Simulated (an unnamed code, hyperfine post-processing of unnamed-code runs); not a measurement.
# Muon sites in BPO4, part 2 of 2

Aim: the sites at which an implanted muon comes to rest in BPO4, and what a muon-spin experiment would see there. The muon is a hydrogen atom in the runs.

unnamed code; PBE.

So far. Step 2 (Start at (-0.001, 0.508, 0.003), cell charge +1): With ³¹P at 2.23 Å as the nearest spin-1/2 nuclei, the zero-field signal is simulated from their dipoles alone. Step 3 (Start at (-0.001, 0.508, 0.003), neutral cell): Nearest to the muon at the end: O 2.08 Å, O 2.08 Å, O 2.08 Å, O 2.08 Å, B 2.74 Å, B 2.74 Å. The cell keeps 1.00 μB; muon coupling A_iso 4777 MHz.

The database entry behind the starting cell is an old determination (1934), so it need not match the best structure at ambient conditions.

In doubt: warnings of the run leave room for a lower electronic state (step 5), so energies may not be the lowest and differences between runs may mislead.

## 4. Start at (0.916, 0.278, 0.226), cell charge +1

Level of this step: DFT, PBE, plane-wave PAW, PAW set soft_2, no spin, scalar-relativistic (unnamed code).

The muon is put 0.94 Å from its nearest atom, a rough guess at a bonding site. The cell has one electron fewer, as for a bare positive muon.

input.yaml reads:

```yaml
crystal:
  lattice:
    - [-4.332, 4.332, 0.0]
    - [4.332, 4.332, 0.0]
    - [4.332, 0.0, -6.64]
  atoms:
    - { symbol: P, position: [0.0, 0.0, 0.0] }
    - { symbol: P, position: [0.25, 0.25, 0.5] }
    - { symbol: P, position: [0.5, 0.5, 0.0] }
    - { symbol: P, position: [0.75, 0.75, 0.5] }
    - { symbol: O, position: [0.7645, 0.3735, 0.131] }
    - { symbol: O, position: [0.0145, 0.6235, 0.631] }
    - { symbol: O, position: [0.2645, 0.8735, 0.131] }
    - { symbol: O, position: [0.5145, 0.1235, 0.631] }
    - { symbol: O, position: [0.6235, 0.6165, 0.369] }
    - { symbol: O, position: [0.8735, 0.8665, 0.869] }
    - { symbol: O, position: [0.1235, 0.1165, 0.369] }
    - { symbol: O, position: [0.3735, 0.3665, 0.869] }
    - { symbol: O, position: [0.1165, 0.2455, 0.631] }
    - { symbol: O, position: [0.3665, 0.4955, 0.131] }
    - { symbol: O, position: [0.6165, 0.7455, 0.631] }
    - { symbol: O, position: [0.8665, 0.9955, 0.131] }
    - { symbol: O, position: [0.9955, 0.2645, 0.869] }
    - { symbol: O, position: [0.2455, 0.5145, 0.369] }
    - { symbol: O, position: [0.4955, 0.7645, 0.869] }
    - { symbol: O, position: [0.7455, 0.0145, 0.369] }
    - { symbol: B, position: [0.125, 0.375, 0.75] }
    - { symbol: B, position: [0.375, 0.625, 0.25] }
    - { symbol: B, position: [0.625, 0.875, 0.75] }
    - { symbol: B, position: [0.875, 0.125, 0.25] }
    - { symbol: H, position: [0.9156, 0.27795, 0.22614] }
total_charge: 1
kpoints:
  mp_grid: { grid: [2, 2, 2] }
scf:
  lower_state_search: "off"
  occupations: { method: fermi_dirac, width: 0.02 }
hamiltonian:
  xc: pbe
output:
  efg:
    contact_densities: true
    quadrupole_moments_barn: { O: -0.02558, B: 0.04059 }
  forces: true
relax:
  f_tol: 0.03
  max_steps: 35
```

The run is started by

```console
$ dft run input.yaml --threads 2 --pin off --max-ram 5120MiB --backend cpu --events-out ev --progress --plain --runs-dir out
```

Numbers of over 12 decimals in the logs are rounded to 6 here.

The log of the run:

```text
[...]
Crystal: 25 atoms, lattice volume = 249.215 Å³
Basis set: ecut = 420 eV, 4879 PW (Γ), exchange–correlation on 90×90×108 points (8 copies of the dense FFT grid, shifted against one another)
Bands: 89, of which v1, the nominal top of the filled ones, is band 64 counted from 1 (63 counted from 0)
Symmetry: 1 space group operations
[...]
k-points: 8
[...]
SCF iter   1: F=—  HF=-12754.818475 eV  |F-HF|=—  |Δ(HF+E_count)|=         —  Δρ=1.68e-2  dr2=6.06e-1  ethr=1.77e-3  ⟨swp⟩=7.0  Hψ=3694  notcnv=0  defer=66
[...]
SCF iter   6: F=-12754.633520 eV  HF=-12754.633515 eV  |F-HF|=4.74e-6  |Δ(HF+E_count)|=   8.43e-6  Δρ=7.97e-5  dr2=1.38e-5  ethr=1.76e-8  ⟨swp⟩=5.1  Hψ=2937  notcnv=0
SCF 1 converged in 6 iterations: F = -12754.633520 eV  dr2 = 1.38e-5
[...]
- { symbol: P, position: [0.478829, 0.503130, -0.00676728] }
    - { symbol: P, position: [0.753272, 0.742120, 0.507007] }
    - { symbol: O, position: [0.766670, 0.382120, 0.126006] }
    - { symbol: O, position: [0.018606, 0.618240, 0.635926] }
    - { symbol: O, position: [0.270514, 0.872129, 0.130723] }
    - { symbol: O, position: [0.524768, 0.125870, 0.634873] }
    - { symbol: O, position: [0.633686, 0.605070, 0.377836] }
    - { symbol: O, position: [0.878436, 0.834227, 0.891534] }
    - { symbol: O, position: [0.139971, 0.108442, 0.375019] }
    - { symbol: O, position: [0.379067, 0.345924, 0.881925] }
[...]
- { symbol: O, position: [0.986680, 0.253007, 0.874602] }
    - { symbol: O, position: [0.244627, 0.511562, 0.378548] }
    - { symbol: O, position: [0.481060, 0.764780, 0.870159] }
    - { symbol: O, position: [0.755334, 0.010031, 0.382688] }
    - { symbol: B, position: [0.120825, 0.362031, 0.753257] }
    - { symbol: B, position: [0.380303, 0.619706, 0.258856] }
    - { symbol: B, position: [0.622554, 0.870997, 0.751491] }
    - { symbol: B, position: [0.895766, 0.093452, 0.270249] }
    - { symbol: H, position: [0.871808, 0.490576, 0.080214] }
[key lines of the parts left out:]
SCF converged after 7 iterations
Free energy (F): -12761.850347 eV
Fermi energy:    6.640153 eV
```

Wall time 65 s (2 threads of Arm Neoverse V2, shared host); peak memory 0.64 GiB.

Step by step:

```
step  energy less that of the first step (eV)  largest force component (eV/Å)
   1                                   0.0000                         19.3165
   2                                  -3.1838                          9.6694
   3                                  -5.1079                          3.6508
   4                                  -5.8338                          1.0696
   5                                  -6.1608                          1.2389
   6                                  -6.5146                          1.0221
   7                                  -6.8486                          0.8353
   8                                  -7.0423                          1.7182
   9                                  -7.1019                          0.8450
  10                                  -7.1438                          0.6264
  11                                  -7.1824                          0.3067
  12                                  -7.1920                          0.3627
  13                                  -7.2040                          0.2176
  14                                  -7.2090                          0.5691
  15                                  -7.2075                          0.5377
  16                                  -7.2168                          0.0259
```

Relaxation step 15 was tried and not accepted.

The atoms that moved most (Å):

```
atom      dx      dy      dz  length
 H25   0.479   0.731   0.969   1.305
 O10  -0.064  -0.118  -0.150   0.201
 B24  -0.139  -0.047  -0.134   0.199
 O12  -0.057  -0.065  -0.086   0.122
  P3   0.076  -0.078   0.045   0.118
 O11  -0.080   0.036  -0.040   0.097
 O17   0.013  -0.088  -0.037   0.096
 O20  -0.003   0.023  -0.091   0.094
```

Final coordinates:

```cif
data_structure
_symmetry_space_group_name_H-M 'P 1'
_symmetry_Int_Tables_number 1
_cell_length_a 6.1264
_cell_length_b 6.1264
_cell_length_c 7.9282
_cell_angle_alpha 67.271
_cell_angle_beta 112.729
_cell_angle_gamma 90.000
_cell_volume 249.22
loop_
_atom_site_label
_atom_site_type_symbol
_atom_site_fract_x
_atom_site_fract_y
_atom_site_fract_z
_atom_site_occupancy
P1 P 0.00337 0.98679 0.00750 1
P2 P 0.25769 0.24409 0.50858 1
P3 P 0.47883 0.50313 0.99323 1
P4 P 0.75327 0.74212 0.50701 1
O5 O 0.76667 0.38212 0.12601 1
O6 O 0.01861 0.61824 0.63593 1
O7 O 0.27051 0.87213 0.13072 1
O8 O 0.52477 0.12587 0.63487 1
O9 O 0.63369 0.60507 0.37784 1
O10 O 0.87844 0.83423 0.89153 1
O11 O 0.13997 0.10844 0.37502 1
O12 O 0.37907 0.34592 0.88193 1
O13 O 0.11221 0.23181 0.63173 1
O14 O 0.36334 0.48137 0.13665 1
O15 O 0.60920 0.74012 0.62955 1
O16 O 0.86702 0.98036 0.13798 1
O17 O 0.98668 0.25301 0.87460 1
O18 O 0.24463 0.51156 0.37855 1
O19 O 0.48106 0.76478 0.87016 1
O20 O 0.75533 0.01003 0.38269 1
B21 B 0.12082 0.36203 0.75326 1
B22 B 0.38030 0.61971 0.25886 1
B23 B 0.62255 0.87100 0.75149 1
B24 B 0.89577 0.09345 0.27025 1
H25 H 0.87181 0.49058 0.08021 1
```

Nearest to the muon at the end: O 0.99 Å, O 2.07 Å, P 2.23 Å, B 2.28 Å, O 2.47 Å, O 2.54 Å. The second moment of the nuclear dipoles gives a zero-field width Δ of 0.151 μs⁻¹.

## 5. Start at (0.872, 0.491, 0.080), neutral cell

The electron is added to the relaxed positive state, to see whether it binds there.

input.yaml reads:

```yaml
crystal:
  lattice:
    - [-4.332, 4.332, 0.0]
    - [4.332, 4.332, 0.0]
    - [4.332, 0.0, -6.64]
  atoms:
    - { symbol: P, position: [0.0033707609, -0.0132148979, 0.0074983009] }
    - { symbol: P, position: [0.2576915512, 0.2440852161, 0.5085813584] }
    - { symbol: P, position: [0.4788294488, 0.5031298503, -0.0067672755] }
    - { symbol: P, position: [0.7532722379, 0.74212023, 0.5070068765] }
    - { symbol: O, position: [0.7666696374, 0.3821204454, 0.1260062261] }
    - { symbol: O, position: [0.0186061034, 0.6182403812, 0.6359257069] }
    - { symbol: O, position: [0.270513848, 0.8721293426, 0.1307226167] }
    - { symbol: O, position: [0.5247676111, 0.1258699182, 0.6348732402] }
    - { symbol: O, position: [0.6336860394, 0.6050697621, 0.3778363972] }
    - { symbol: O, position: [0.8784363733, 0.8342272223, 0.8915336268] }
    - { symbol: O, position: [0.139970683, 0.108442285, 0.3750193571] }
    - { symbol: O, position: [0.3790665585, 0.3459236096, 0.8819253137] }
    - { symbol: O, position: [0.1122081734, 0.2318091456, 0.6317270137] }
    - { symbol: O, position: [0.3633351608, 0.4813747452, 0.1366517696] }
    - { symbol: O, position: [0.6092032603, 0.7401239163, 0.6295512974] }
    - { symbol: O, position: [0.8670163305, 0.9803566303, 0.1379833778] }
    - { symbol: O, position: [0.9866803001, 0.2530074441, 0.874601745] }
    - { symbol: O, position: [0.2446268661, 0.5115620006, 0.3785483225] }
    - { symbol: O, position: [0.4810598007, 0.7647796017, 0.8701590278] }
    - { symbol: O, position: [0.7553340329, 0.0100314633, 0.3826883541] }
    - { symbol: B, position: [0.1208246607, 0.3620311428, 0.7532568476] }
    - { symbol: B, position: [0.3803033868, 0.619705768, 0.258856331] }
    - { symbol: B, position: [0.6225538909, 0.8709967124, 0.7514909566] }
    - { symbol: B, position: [0.8957655581, 0.0934524036, 0.2702488915] }
    - { symbol: H, position: [0.8718077258, 0.4905756613, 0.0802143204], spin: 0.8 }
magnetization:
  spin_polarized: true
kpoints:
  mp_grid: { grid: [2, 2, 2] }
scf:
  lower_state_search: "off"
  occupations: { method: fermi_dirac, width: 0.02 }
hamiltonian:
  xc: pbe
output:
  efg:
    contact_densities: true
    quadrupole_moments_barn: { O: -0.02558, B: 0.04059 }
  forces: true
# [... lines on directions and stored grids left out ...]
relax:
  f_tol: 0.03
  max_steps: 35
```

The log of the run:

```text
[...]
Crystal: 25 atoms, lattice volume = 249.215 Å³
Basis set: ecut = 420 eV, 4879 PW (Γ), exchange–correlation on 90×90×108 points (8 copies of the dense FFT grid, shifted against one another)
Bands: 90, of which v1, the nominal top of the filled ones, is band 65 counted from 1 (64 counted from 0)
Symmetry: 1 space group operations
[...]
k-points: 8
[...]
Starting moments: Σ|m| = 0.8 μB on 1 of 25 sites
[...]
SCF iter   1: F=—  HF=-12760.726740 eV  |F-HF|=—  |Δ(HF+E_count)|=         —  Δρ=6.66e-2 (↑6.66e-2 ↓6.66e-2)  dr2=3.49e1  dr2_m=1.79e-1  M=0.521 μB ∫|m|=0.566 μB  β_m=0.30  ethr=3.10e-3  ⟨swp⟩=7.7  Hψ=6893  notcnv=0  defer=149
[...]
- { symbol: P, position: [0.742366, 0.755227, 0.493827] }
    - { symbol: O, position: [0.844491, 0.371561, 0.135903] }
    - { symbol: O, position: [0.00502492, 0.623386, 0.624872] }
    - { symbol: O, position: [0.260720, 0.881107, 0.132992] }
    - { symbol: O, position: [0.525636, 0.125984, 0.647727] }
    - { symbol: O, position: [0.618275, 0.614866, 0.365813] }
    - { symbol: O, position: [0.875418, 0.841407, 0.884837] }
    - { symbol: O, position: [0.159516, 0.076438, 0.403156] }
    - { symbol: O, position: [0.363868, 0.354649, 0.878502] }
[...]
- { symbol: O, position: [0.974376, 0.258430, 0.869690] }
    - { symbol: O, position: [0.245374, 0.507779, 0.391109] }
    - { symbol: O, position: [0.477694, 0.758123, 0.870901] }
    - { symbol: O, position: [0.751031, 0.022898, 0.372605] }
    - { symbol: B, position: [0.112648, 0.368618, 0.750562] }
    - { symbol: B, position: [0.359610, 0.624497, 0.254240] }
    - { symbol: B, position: [0.618316, 0.866074, 0.756384] }
    - { symbol: B, position: [0.906270, 0.110924, 0.264255] }
    - { symbol: H, position: [0.967873, 0.433700, 0.084261] }
[key lines of the parts left out:]
SCF converged after 8 iterations
Magnetization: -0.0000 μB (64.5000 up, 64.5000 down)
Free energy (F): -12752.931946 eV
Fermi energy:    7.366127 eV
```

The job ended after 5.2 min (2 threads; peak memory 1.3 GiB).

Relaxation path:

```
step  energy less that of the first step (eV)  largest force component (eV/Å)
   1                                   0.0000                          2.1384
   2                                  -0.2479                          1.4940
   3                                  -0.7307                          1.3155
   4                                  -1.1775                          1.4994
   5                                  -1.5400                          1.6796
   6                                  -1.6949                          1.0959
   7                                  -1.8222                          0.6398
   8                                  -1.8742                          0.2841
   9                                  -1.8877                          0.1100
  10                                  -1.8720                          0.2989
  11                                  -1.8919                          0.1508
  12                                  -1.8925                          0.0485
  13                                  -1.8926                          0.0415
  14                                  -1.8930                          0.0127
```

Relaxation step 10 was tried and not accepted.

The atoms that moved most (Å):

```
atom      dx      dy      dz  length
 H25  -0.645   0.170  -0.027   0.668
  O5  -0.340   0.291  -0.066   0.453
 O14   0.277  -0.175   0.134   0.354
 O11  -0.101  -0.054  -0.187   0.219
  P3   0.041  -0.046  -0.130   0.144
 B24   0.004   0.121   0.040   0.128
 B22   0.090  -0.069   0.031   0.118
  O9   0.057  -0.024   0.080   0.101
```

The relaxed structure:

```
P O B H
1.0
    -4.33200    4.33200    0.00000
     4.33200    4.33200    0.00000
     4.33200    0.00000   -6.64000
P O B H
4 16 4 1
Direct
  0.99296 0.99122 0.00300
  0.25774 0.23794 0.51634
  0.47857 0.49269 0.01280
  0.74237 0.75523 0.49383
  0.84449 0.37156 0.13590
  0.00502 0.62339 0.62487
  0.26072 0.88111 0.13299
  0.52564 0.12598 0.64773
  0.61828 0.61487 0.36581
  0.87542 0.84141 0.88484
  0.15952 0.07644 0.40316
  0.36387 0.35465 0.87850
  0.10508 0.23109 0.63342
  0.30108 0.50326 0.11649
  0.60304 0.75117 0.62067
  0.86863 0.97490 0.14178
  0.97438 0.25843 0.86969
  0.24537 0.50778 0.39111
  0.47769 0.75812 0.87090
  0.75103 0.02290 0.37260
  0.11265 0.36862 0.75056
  0.35961 0.62450 0.25424
  0.61832 0.86607 0.75638
  0.90627 0.11092 0.26426
  0.96787 0.43370 0.08426
```

Nearest to the muon at the end: O 1.00 Å, O 2.02 Å, B 2.08 Å, O 2.31 Å, O 2.35 Å, O 2.45 Å. The cell's moment is 0.00 μB: the start moment was lost and the run ended unpolarised, so it gives no muonium coupling; whether a polarised solution lies lower at this site wasn't tested.

## 6. The sites together

```
start  cell charge  energy above the lowest of this charge (eV)  nearest atoms (Å)  A_iso (MHz)  Δ (μs⁻¹)
    1           +1                                         0.00     O 0.99, O 2.06            -     0.151
    1            0                                         0.00     O 2.08, O 2.08         4777         -
    2           +1                                         0.00     O 0.99, O 2.07            -     0.151
    2            0                                         0.26     O 1.00, O 2.02            -         -
```

## 7. Summary of results

```yaml
lowest_site_found_positive_muon: O 0.99, O 2.06 Å; Δ 0.151 μs⁻¹
lowest_site_found_muonium: O 2.08, O 2.08 Å; A_iso 4777 MHz
```

**Reading.** The positive muon binds to one O at 0.99 Å. The lowest neutral state keeps 107 % of free muonium's measured coupling (4463 MHz, which PBE overshoots by a few per cent), a compact atom in a cage. In zero field the polarisation of the positive muon would relax on a scale of 1/Δ = 6.6 μs. Free of nuclear spins, muonium would precess near 14 MHz per mT in a weak transverse field; couplings to neighbouring nuclei split and damp that line. Two starts end with the same nearest neighbours, probably on sites alike in the crystal; the cell's shape and the force tolerance can still part their energies a little. Only a few starting points were tried, so a lower site may exist. The muon is held at rest: its zero-point motion, several tenths of an eV, can reorder sites and changes contact couplings. A charged cell sits in a uniform background, and the muon's images lie only 6.1 Å apart, which can shift site energies by tenths of an eV. Semilocal functionals tend to spread the electron of a neutral centre too far.

[Logs are printed without paths, hosts, clocks, repeated set-up lines and the standing remarks that a program may print on its own settings, such as how far it seeks lower states.]

[Hosts, paths, dates, database ids (printed as entryN), source tags and the programs' standing remarks are cut or masked in the printed files.]
